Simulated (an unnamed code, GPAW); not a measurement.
## Optical response of a layer of HfZrBr2 (model structure)

A sheet has no bulk dielectric constant, so the results for HfZrBr2 (model structure) are given per area. The cell was made here by substitution or stacking, whether or not such a phase is known. The cell is first relaxed with the unnamed code.

Main program and level: GPAW 26.7.0; DFT, RPBE, plane-wave PAW (GPAW data sets), scalar-relativistic, RPA, optical limit.

## 1. The structure

The cell holds 4 atoms: 1 Hf, 1 Zr and 2 Br. Its edges and angles: a = 3.454 Å, b = 3.454 Å, c = 36.483 Å, α = 90.0°, β = 90.0°, γ = 120.0°. The Zr of the upper face replaced by Hf in a single layer of ZrBr. Vacuum lies along c. The height across the vacuum is the one that the program set for its solve, not the one typed.

Coordinates:

```cif
data_structure
_symmetry_space_group_name_H-M 'P 1'
_symmetry_Int_Tables_number 1
_cell_length_a 3.4544
_cell_length_b 3.4544
_cell_length_c 36.4826
_cell_angle_alpha 90.000
_cell_angle_beta 90.000
_cell_angle_gamma 120.000
_cell_volume 377.01
loop_
_atom_site_label
_atom_site_type_symbol
_atom_site_fract_x
_atom_site_fract_y
_atom_site_fract_z
_atom_site_occupancy
Hf1 Hf 0.00000 0.00000 0.34000 1
Zr2 Zr 0.33333 0.66667 0.27238 1
Br3 Br 0.00000 0.00000 0.21928 1
Br4 Br 0.33333 0.66667 0.39310 1
```

## 2. Relaxation

The structure was built or cut out here, so it is relaxed before any spectrum is computed.

This step: DFT, RPBE, plane-wave PAW, default files, scalar-relativistic, relaxation (unnamed code).

input.yaml reads:

```yaml
crystal:
  lattice:
    - [3.4543871521, 2.9e-09, 0.0]
    - [-1.7271935785, 2.9915870268, 0.0]
    - [0.0, 0.0, 22.34130055]
  atoms:
    - { symbol: Hf, position: [0.0, 0.0, 0.55520949] }
    - { symbol: Zr, position: [0.3333333333, 0.6666666667, 0.44479051] }
    - { symbol: Br, position: [0.0, 0.0, 0.35808121] }
    - { symbol: Br, position: [0.3333333333, 0.6666666667, 0.64191879] }
  periodic: [true, true, false]
kpoints:
  mp_grid: { grid: [8, 8, 1] }
scf:
  occupations: { method: fermi_dirac, width: 0.05 }
hamiltonian:
  xc: rpbe
output:
  forces: true
  stress: true
relax:
  f_tol: 0.02
  max_steps: 50
  cell: {}
```

Launch:

```console
> dft run input.yaml --threads 1 --pin off --max-ram 4096MiB --backend cpu --events-out ev --progress --plain --runs-dir out
```

Numbers of over 12 decimals in the logs are rounded to 6 here.

The log of the run:

```text
Warning: crystal.periodic: the lattice vector that does not repeat stood 0.000° off the slab's normal, 22.341 Å along it as the deck builds it. The run solves the slab on a vector along the normal, 36.483 Å long, with every atom where it was (on the deck's vector they left 16.00 Å outside them, and the widest stretch free of ions among them is 2.47 Å). A fractional position that the run reports is one of the run's ce [...]
crystal.periodic: the lattice vector that does not repeat stood 0.000° off the slab's normal, 22.341 Å along it as the deck builds it. The run solves the slab on a vector along the normal, 36.483 Å long, with every atom where it was (on the deck's vector they left 16.00 Å outside them, and the widest stretch free of ions among them is 2.47 Å). A fractional position that the run reports is one of the run's cell, which [...]
Engine: dft, aarch64-unknown-linux-gnu
Pseudopotentials: kind: paw
Pseudopotential: Hf, paw, valence charge 26, recommended cutoff 420 eV (normal), Hf.paw
Pseudopotential: Zr, paw, valence charge 12, recommended cutoff 420 eV (normal), Zr.paw
Pseudopotential: Br, paw, valence charge 7, recommended cutoff 420 eV (normal), Br.paw
Functional definition: RPBE
  parameter kappa = 0.804
  parameter beta = 0.066725
  exchange = rpbe_x(kappa = kappa, mu = beta*pi^2/3)
  correlation = pbe_c(beta = beta)
Crystal: 4 atoms, lattice volume = 377.015 Å³
Basis set: ecut = 420 eV, 7285 PW (Γ), exchange–correlation on 48×48×500 points (8 copies of the dense FFT grid, shifted against one another)
Bands: 32, of which v1, the nominal top of the filled ones, is band 26 counted from 1 (25 counted from 0)
Symmetry: 6 space group operations
Space group: P3m1 (ITA 156), of the structure as read, at distance tolerance 7.2e-5 Å
k-points: 10 of 64 (time reversal used)
Non-local potential: Hf, projectors of the file, l = 0: 3, l = 1: 2, l = 2: 2, l = 3: 3
Non-local potential: Zr, projectors of the file, l = 0: 3, l = 1: 2, l = 2: 2, l = 3: 2
Non-local potential: Br, projectors of the file, l = 0: 2, l = 1: 2, l = 2: 2
PAW form: soft (Blöchl's): semilocal exchange-correlation on the pseudo side does not see the compensation charge
PAW frozen core: Hf, regenerated for the run's functional, and the local potential with it (the file was generated under x = pbe(κ = 0.804, μ = 0.219515), c = pbe(β = 0.066725))
PAW frozen core: Zr, regenerated for the run's functional, and the local potential with it (the file was generated under x = pbe(κ = 0.804, μ = 0.219515), c = pbe(β = 0.066725))
PAW frozen core: Br, regenerated for the run's functional, and the local potential with it (the file was generated under x = pbe(κ = 0.804, μ = 0.219515), c = pbe(β = 0.066725))
PAW one-centre angular grid: Hf, 590 points (default); XC on 64 Gauss nodes
PAW one-centre angular grid: Zr, 590 points (default); XC on 64 Gauss nodes
PAW one-centre angular grid: Br, 110 points (default); XC on 64 Gauss nodes
Initial density: superposition of atomic densities (neutral atoms: chi_scale 0, normalization atom), corrected by the library's trained network
Initial wavefunctions: pseudopotential atomic-orbital guess
Functional: x = rpbe, c = pbe(β = 0.066725)
SCF iter   1: F=—  HF=-25506.881176 eV  |F-HF|=—  |Δ(HF+E_count)|=         —  Δρ=2.58e-3  dr2=1.69e-1  ethr=1.77e-3  ⟨swp⟩=13.1  Hψ=2128  notcnv=0
preconditioner: auto → LDOS  [metal: Δε(μ)=0.074 eV  Ē_g=10.755 eV  σ=0.050 eV  W_gap=0.33  n_scr=22 (ndim 8)  ℏωp=11.5 eV  f_vac=0.727  D(μ)=2.85/eV (n_scr^D=12)  β→1.0]
SCF iter   2: F=—  HF=-25506.894999 eV  |F-HF|=—  |Δ(HF+E_count)|=   1.38e-2  Δρ=2.28e-3  dr2=1.20e-1  ethr=3.25e-4  ⟨swp⟩=4.0  Hψ=727  notcnv=0
SCF iter   3: F=—  HF=-25506.873629 eV  |F-HF|=—  |Δ(HF+E_count)|=   2.14e-2  Δρ=5.24e-4  dr2=3.87e-3  ethr=2.32e-4  ⟨swp⟩=2.7  Hψ=537  notcnv=0
SCF iter   4: F=—  HF=-25506.873723 eV  |F-HF|=—  |Δ(HF+E_count)|=   9.31e-5  Δρ=2.25e-4  dr2=2.98e-4  ethr=7.44e-6  ⟨swp⟩=3.4  Hψ=706  notcnv=0
SCF iter   5: F=—  HF=-25506.873703 eV  |F-HF|=—  |Δ(HF+E_count)|=   2.01e-5  Δρ=1.05e-4  dr2=7.74e-5  ethr=5.73e-7  ⟨swp⟩=3.0  Hψ=717  notcnv=0
SCF iter   6: F=—  HF=-25506.873538 eV  |F-HF|=—  |Δ(HF+E_count)|=   1.64e-4  Δρ=4.16e-5  dr2=6.99e-6  ethr=1.49e-7  ⟨swp⟩=3.1  Hψ=720  notcnv=0
SCF iter   7: F=—  HF=-25506.873542 eV  |F-HF|=—  |Δ(HF+E_count)|=   3.70e-6  Δρ=1.73e-5  dr2=7.16e-7  ethr=1.34e-8  ⟨swp⟩=3.1  Hψ=684  notcnv=0
SCF iter   8: F=—  HF=-25506.873544 eV  |F-HF|=—  |Δ(HF+E_count)|=   2.07e-6  Δρ=5.09e-6  dr2=1.74e-7  ethr=1.92e-10  ⟨swp⟩=8.5  Hψ=1757  notcnv=0
SCF iter   9: F=-25506.873544 eV  HF=-25506.873544 eV  |F-HF|=6.87e-8  |Δ(HF+E_count)|=   1.13e-7  Δρ=1.96e-6  dr2=1.33e-8  ethr=1.92e-10  ⟨swp⟩=6.1  Hψ=1247  notcnv=0
SCF 1 converged in 9 iterations: F = -25506.873544 eV  dr2 = 1.33e-8
  greatest PAW one-centre occupation: 0.999 electrons in one spin orbital (limit 2), on the Hf atom at site 0 (counted from 0), in its partial waves of l = 0
relax step   1: F+E_penalty+E_count = -25506.87354409 eV  Δ(F+E_penalty+E_count) = +0.000e0 eV  max|allowed force component| = 4.229e-1 eV/Å  Δτ_max = 0.0000 Å  P = +0.932 N/m  Ω = 377.015 Å³  fix = [c, alpha, beta]  reactions: c +0.000 N/m  (9 SCF iters, dr2 threshold 1.00e-7 eV, accepted)
Crystal: 4 atoms, lattice volume = 380.022 Å³
Basis set: ecut = 420 eV, 7387 PW (Γ), exchange–correlation on 48×48×500 points (8 copies of the dense FFT grid, shifted against one another)
Initial density: handed on by an earlier stage of this run
Initial wavefunctions: those handed on with the density
iter 1 solved again at ethr=9.41e-5 eV; its pass at ethr=3.10e-3 eV (dr2=4.89e-2 eV) is discarded
SCF iter   1: F=—  HF=-25506.847788 eV  |F-HF|=—  |Δ(HF+E_count)|=         —  Δρ=2.44e-3  dr2=4.76e-2  ethr=9.41e-5  ⟨swp⟩=2.5  Hψ=2165  notcnv=0
preconditioner: auto → LDOS  [metal: Δε(μ)=0.057 eV  Ē_g=10.625 eV  σ=0.050 eV  W_gap=0.27  n_scr=22 (ndim 8)  ℏωp=11.4 eV  f_vac=0.728  D(μ)=2.73/eV (n_scr^D=12)  β→1.0]
SCF iter   2: F=—  HF=-25506.848011 eV  |F-HF|=—  |Δ(HF+E_count)|=   2.24e-4  Δρ=1.72e-3  dr2=6.03e-2  ethr=9.15e-5  ⟨swp⟩=4.1  Hψ=708  notcnv=0
SCF iter   3: F=—  HF=-25506.838651 eV  |F-HF|=—  |Δ(HF+E_count)|=   9.36e-3  Δρ=5.09e-4  dr2=2.98e-3  ethr=9.15e-5  ⟨swp⟩=2.6  Hψ=558  notcnv=0
SCF iter   4: F=—  HF=-25506.838545 eV  |F-HF|=—  |Δ(HF+E_count)|=   1.07e-4  Δρ=1.79e-4  dr2=2.30e-4  ethr=5.74e-6  ⟨swp⟩=3.4  Hψ=656  notcnv=0
SCF iter   5: F=—  HF=-25506.838387 eV  |F-HF|=—  |Δ(HF+E_count)|=   1.57e-4  Δρ=8.76e-5  dr2=8.94e-5  ethr=4.42e-7  ⟨swp⟩=2.9  Hψ=647  notcnv=0
SCF iter   6: F=—  HF=-25506.838385 eV  |F-HF|=—  |Δ(HF+E_count)|=   2.16e-6  Δρ=2.40e-5  dr2=3.54e-6  ethr=1.72e-7  ⟨swp⟩=3.6  Hψ=674  notcnv=0
SCF iter   7: F=-25506.838388 eV  HF=-25506.838387 eV  |F-HF|=1.19e-6  |Δ(HF+E_count)|=   2.09e-6  Δρ=1.02e-5  dr2=3.42e-7  ethr=7.69e-10  ⟨swp⟩=5.7  Hψ=1942  notcnv=0
SCF 2 converged in 7 iterations: F = -25506.838388 eV  dr2 = 3.42e-7
relax step   2: F+E_penalty+E_count = -25506.83838839 eV  Δ(F+E_penalty+E_count) = +3.516e-2 eV  max|allowed force component| = 9.954e-1 eV/Å  Δτ_max = 0.0804 Å  P = +0.579 N/m  Ω = 380.022 Å³  energy of the carried Pulay correction = -9.635e-5 eV  fix = [c, alpha, beta]  (7 SCF iters, dr2 threshold 4.00e-7 eV, rejected (line search))
Crystal: 4 atoms, lattice volume = 379.975 Å³
iter 1 solved again at ethr=2.87e-5 eV; its pass at ethr=3.10e-3 eV (dr2=1.49e-2 eV) is discarded
SCF iter   1: F=—  HF=-25506.887654 eV  |F-HF|=—  |Δ(HF+E_count)|=         —  Δρ=1.85e-3  dr2=1.43e-2  ethr=2.87e-5  ⟨swp⟩=3.5  Hψ=2096  notcnv=0
preconditioner: auto → LDOS  [metal: Δε(μ)=0.049 eV  Ē_g=10.666 eV  σ=0.050 eV  W_gap=0.23  n_scr=22 (ndim 8)  ℏωp=11.4 eV  f_vac=0.726  D(μ)=2.97/eV (n_scr^D=12)  β→1.0]
SCF iter   2: F=—  HF=-25506.886043 eV  |F-HF|=—  |Δ(HF+E_count)|=   1.61e-3  Δρ=7.08e-4  dr2=5.08e-3  ethr=2.74e-5  ⟨swp⟩=3.1  Hψ=626  notcnv=0
SCF iter   3: F=—  HF=-25506.886056 eV  |F-HF|=—  |Δ(HF+E_count)|=   1.31e-5  Δρ=3.88e-4  dr2=2.56e-3  ethr=9.76e-6  ⟨swp⟩=2.9  Hψ=664  notcnv=0
SCF iter   4: F=—  HF=-25506.885697 eV  |F-HF|=—  |Δ(HF+E_count)|=   3.60e-4  Δρ=1.77e-4  dr2=3.56e-4  ethr=4.93e-6  ⟨swp⟩=2.1  Hψ=393  notcnv=0
SCF iter   5: F=—  HF=-25506.885689 eV  |F-HF|=—  |Δ(HF+E_count)|=   8.07e-6  Δρ=5.66e-5  dr2=3.11e-5  ethr=6.84e-7  ⟨swp⟩=3.1  Hψ=559  notcnv=0
SCF iter   6: F=—  HF=-25506.885695 eV  |F-HF|=—  |Δ(HF+E_count)|=   6.05e-6  Δρ=2.59e-5  dr2=1.86e-6  ethr=5.99e-8  ⟨swp⟩=3.0  Hψ=708  notcnv=0
SCF iter   7: F=—  HF=-25506.885506 eV  |F-HF|=—  |Δ(HF+E_count)|=   1.89e-4  Δρ=8.66e-6  dr2=2.55e-7  ethr=3.58e-9  ⟨swp⟩=3.0  Hψ=720  notcnv=0
SCF iter   8: F=—  HF=-25506.885506 eV  |F-HF|=—  |Δ(HF+E_count)|=   6.66e-7  Δρ=3.37e-6  dr2=4.47e-8  ethr=4.91e-10  ⟨swp⟩=3.1  Hψ=743  notcnv=0
SCF iter   9: F=—  HF=-25506.885507 eV  |F-HF|=—  |Δ(HF+E_count)|=   1.88e-7  Δρ=1.26e-6  dr2=6.92e-9  ethr=8.60e-11  ⟨swp⟩=3.3  Hψ=631  notcnv=0
SCF iter  10: F=—  HF=-25506.885507 eV  |F-HF|=—  |Δ(HF+E_count)|=   4.45e-8  Δρ=5.22e-7  dr2=1.15e-9  ethr=1.33e-11  ⟨swp⟩=2.9  Hψ=641  notcnv=0
SCF iter  11: F=—  HF=-25506.885507 eV  |F-HF|=—  |Δ(HF+E_count)|=   8.93e-9  Δρ=1.77e-7  dr2=7.74e-11  ethr=2.21e-12  ⟨swp⟩=2.9  Hψ=636  notcnv=0
SCF iter  12: F=-25506.885507 eV  HF=-25506.885507 eV  |F-HF|=9.64e-10  |Δ(HF+E_count)|=   2.30e-9  Δρ=6.07e-8  dr2=1.38e-11  ethr=1.00e-12  ⟨swp⟩=10.5  Hψ=2275  notcnv=0
SCF 3 converged in 12 iterations: F = -25506.885507 eV  dr2 = 1.38e-11
relax step   3: F+E_penalty+E_count = -25506.88550663 eV  Δ(F+E_penalty+E_count) = -1.196e-2 eV  max|allowed force component| = 2.769e-2 eV/Å  Δτ_max = 0.0281 Å  P = +0.069 N/m  Ω = 379.975 Å³  energy of the carried Pulay correction = -9.484e-5 eV  fix = [c, alpha, beta]  reactions: c +0.000 N/m  (12 SCF iters, accepted)
[...]
relax step   4: F+E_penalty+E_count = -25506.88562122 eV  Δ(F+E_penalty+E_count) = -1.146e-4 eV  max|allowed force component| = 1.029e-2 eV/Å  Δτ_max = 0.0092 Å  P = -0.073 N/m  Ω = 381.126 Å³  energy of the carried Pulay correction = -1.315e-4 eV  fix = [c, alpha, beta]  reactions: c -0.000 N/m  (6 SCF iters, dr2 threshold 4.79e-8 eV, accepted)
[...]
relax step   5: F+E_penalty+E_count = -25506.88569203 eV  Δ(F+E_penalty+E_count) = -7.081e-5 eV  max|allowed force component| = 2.736e-3 eV/Å  Δτ_max = 0.0026 Å  P = +0.011 N/m  Ω = 380.592 Å³  energy of the carried Pulay correction = -1.145e-4 eV  fix = [c, alpha, beta]  reactions: c +0.000 N/m  (6 SCF iters, dr2 threshold 4.93e-9 eV, accepted)
Initial wavefunctions: pseudopotential atomic-orbital guess (no wavefunctions were taken with the density)
iter 1 solved again at ethr=9.64e-8 eV; its pass at ethr=3.10e-3 eV (dr2=5.01e-5 eV) is discarded
SCF iter   1: F=—  HF=-25506.885583 eV  |F-HF|=—  |Δ(HF+E_count)|=         —  Δρ=4.95e-6  dr2=1.20e-8  ethr=9.64e-8  ⟨swp⟩=6.5  Hψ=3773  notcnv=0
eigensolver tolerance schedule: the retry pair's looser diagonalisation over-reported the residual by 4161.48 of it (diagonalisation noise at 0.15 of the residual, at the tolerance the schedule requests for it); recorded, not acted on — ethr = c·dr2/N_el stays at c = 1.0e-1
SCF iter   2: F=—  HF=-25506.885798 eV  |F-HF|=—  |Δ(HF+E_count)|=   2.15e-4  Δρ=3.39e-6  dr2=7.18e-8  ethr=2.32e-11  ⟨swp⟩=5.9  Hψ=1335  notcnv=0
SCF iter   3: F=—  HF=-25506.885798 eV  |F-HF|=—  |Δ(HF+E_count)|=   7.62e-8  Δρ=9.86e-7  dr2=3.55e-9  ethr=2.32e-11  ⟨swp⟩=3.3  Hψ=732  notcnv=0
SCF iter   4: F=—  HF=-25506.885798 eV  |F-HF|=—  |Δ(HF+E_count)|=   2.89e-8  Δρ=1.89e-7  dr2=4.69e-10  ethr=6.83e-12  ⟨swp⟩=2.8  Hψ=702  notcnv=0
SCF iter   5: F=—  HF=-25506.885798 eV  |F-HF|=—  |Δ(HF+E_count)|=   2.98e-8  Δρ=1.05e-7  dr2=1.46e-10  ethr=1.00e-12  ⟨swp⟩=2.8  Hψ=534  notcnv=0
SCF iter   6: F=-25506.885798 eV  HF=-25506.885798 eV  |F-HF|=6.39e-9  |Δ(HF+E_count)|=   3.32e-9  Δρ=3.87e-8  dr2=1.17e-11  ethr=1.00e-12  ⟨swp⟩=9.4  Hψ=2338  notcnv=0
SCF 6 converged in 6 iterations: F = -25506.885798 eV  dr2 = 1.17e-11
relax step   6: F+E_penalty+E_count = -25506.88579755 eV  Δ(F+E_penalty+E_count) = -1.055e-4 eV  max|allowed force component| = 2.746e-3 eV/Å  Δτ_max = 0.0000 Å  P = +0.011 N/m  Ω = 380.592 Å³  fix = [c, alpha, beta]  reactions: c +0.000 N/m  stress off target by 1.06e-2 N/m on what of the cell is left free  SCF on the basis re-selected at this cell (its energy is not comparable with the rows above)  (6 SCF iters)
basis re-selected at this cell: Δ(F+E_penalty+E_count) = -1.055e-4 eV, ΔP = -0.001 N/m vs the last step (what re-selecting the basis moved, of the pressure what is left beyond the Pulay correction that the steps carried, after the strain that the cell walked since its last selection, with what the two solves' SCF thresholds leave and, on support functions, any second-order correction that the steps lacked; it is no m [...]
SCF converged after 6 iterations
Free energy (F): -25506.885798 eV
Harris-Foulkes:  -25506.885798 eV  (|F-HF|=6.39e-9)
Internal energy: -25506.863227 eV  (E = F + TS)
E sigma→0 (E₀):  -25506.874512 eV
Entropy (-TS):   -0.022571 eV (-5.643 meV/atom)
Fermi energy:    -3.908338 eV
--- Per-component energies (eV) ---
  E_band       = -1088.955920
  E_kinetic    = 1019.133173
  E_local      = -168142.284076  (includes V_loc(G=0)·N_el)
  E_nonlocal   = -1027.750376
  E_hartree    = 83199.386132
  E_xc         = -990.917717
  E_vxc        = -661.465017  (∫ρ·V_xc dr)
  E_paw        = -14403.449433  (= ΣΔE_a)
  E_vpaw       = 1324.638742  (= ΣTr[D̂ρ^β])
  E_aug_tail   = 0.000023  (compensation charges beyond the density's cutoff)
  E_ewald      = 74839.401638
  E_core_change = -0.382590  (= ΣΔE_core)
  E_smearing   = -0.022571  (= −TS)
  E_closure    = -0.000000  (closes the sum)
  Σ components = -25506.885798   (vs F -25506.885798, Δ=0.00e0)
--- Forces (eV/Å), atoms counted from 1 ---
  atom   1  Hf    -0.00000000     0.00000000     0.00211815
  atom   2  Zr     0.00000000    -0.00000000    -0.00274565
  atom   3  Br     0.00000000    -0.00000000    -0.00033284
  atom   4  Br    -0.00000000     0.00000000     0.00096147
  max |Σ_I F_I| component: 1.13e-6 eV/Å
--- 2D stress c σ (N/m, compression-positive) ---
        0.010615      -0.000000      -0.000000
       -0.000000       0.010615       0.000000
       -0.000000       0.000000       0.000000
  P = ½ c Tr σ = 0.0106 N/m
--- Relaxed structure (5 steps of the walk, 4 accepted, 1 SCFs on fresh bases) ---
  F+E_penalty+E_count = -25506.88579755 eV   max|allowed force component| = 2.746e-3 eV/Å   (the final SCF, on the basis selected at the relaxed cell)
  cell:  # Å, volume = 380.5925 Å³
    - [3.470738, 2.8780674341629085e-9, 0]
    - [-1.735369, 3.005748, 0]
    - [0, 0, 36.482601]
  atoms:
    - { symbol: Hf, position: [-1.8931186755326672e-17, -1.828998223835323e-17, 0.339454] }
    - { symbol: Zr, position: [0.333333, 0.666667, 0.272613] }
    - { symbol: Br, position: [-1.8716577251540217e-17, -1.8397286990862934e-17, 0.219010] }
    - { symbol: Br, position: [0.333333, 0.666667, 0.393687] }
```

Wall time 67 s (1 thread of Arm Neoverse V2, shared host); peak memory 0.54 GiB.

With the open boundary the program solves in a cell lengthened to 36.5 Å along the normal; volumes below are of that cell.

Relaxation path:

| step | energy less that of the first step (eV) | largest force component (eV/Å) | volume (Å³) |
| --- | --- | --- | --- |
| 1 | 0.0000 | 0.4229 | 377.01 |
| 2 | 0.0352 | 0.9954 | 380.02 |
| 3 | -0.0120 | 0.0277 | 379.98 |
| 4 | -0.0121 | 0.0103 | 381.13 |
| 5 | -0.0121 | 0.0027 | 380.59 |
| 6* | -0.0123 | 0.0027 | 380.59 |

Relaxation steps marked * repeat the geometry before them on a plane-wave basis chosen anew for their cell, so energy and pressure can jump there. Relaxation step 2 was tried and not accepted.

The run keeps the 6 symmetry operations that it works with, so distortions that break them were not tested.

| cell as run | before | after | change |
| --- | --- | --- | --- |
| a (Å) | 3.454 | 3.471 | +0.5 % |
| b (Å) | 3.454 | 3.471 | +0.5 % |

The atoms that moved most (Å, along periodic axes as changes of fractional coordinates times the final cell, across vacuum about the mean position):

| atom | dx | dy | dz | length |
| --- | --- | --- | --- | --- |
| Br4 | 0.000 | 0.000 | 0.021 | 0.021 |
| Hf1 | 0.000 | 0.000 | -0.020 | 0.020 |
| Br3 | 0.000 | 0.000 | -0.010 | 0.010 |
| Zr2 | 0.000 | 0.000 | 0.008 | 0.008 |

Final coordinates:

```xyz
4
Lattice="3.4707 0.0000 0.0000 -1.7354 3.0057 0.0000 0.0000 0.0000 36.4826" Properties=species:S:1:pos:R:3
Hf    0.0000    0.0000   12.3842
Zr    0.0000    2.0038    9.9456
Br    0.0000    0.0000    7.9901
Br    0.0000    2.0038   14.3627
```

The relaxation ends with a largest force component of 0.0027 eV/Å.

(Continued in part 2 of 2.)

[Machine, clock and banner lines and Python warnings are left out of the logs.]

[Logs are printed without paths, hosts, clocks, repeated set-up lines and the standing remarks that a program may print on its own settings, such as how far it seeks lower states.]

[Hosts, paths, dates, database ids (printed as entryN), source tags and the programs' standing remarks are cut or masked in the printed files.]
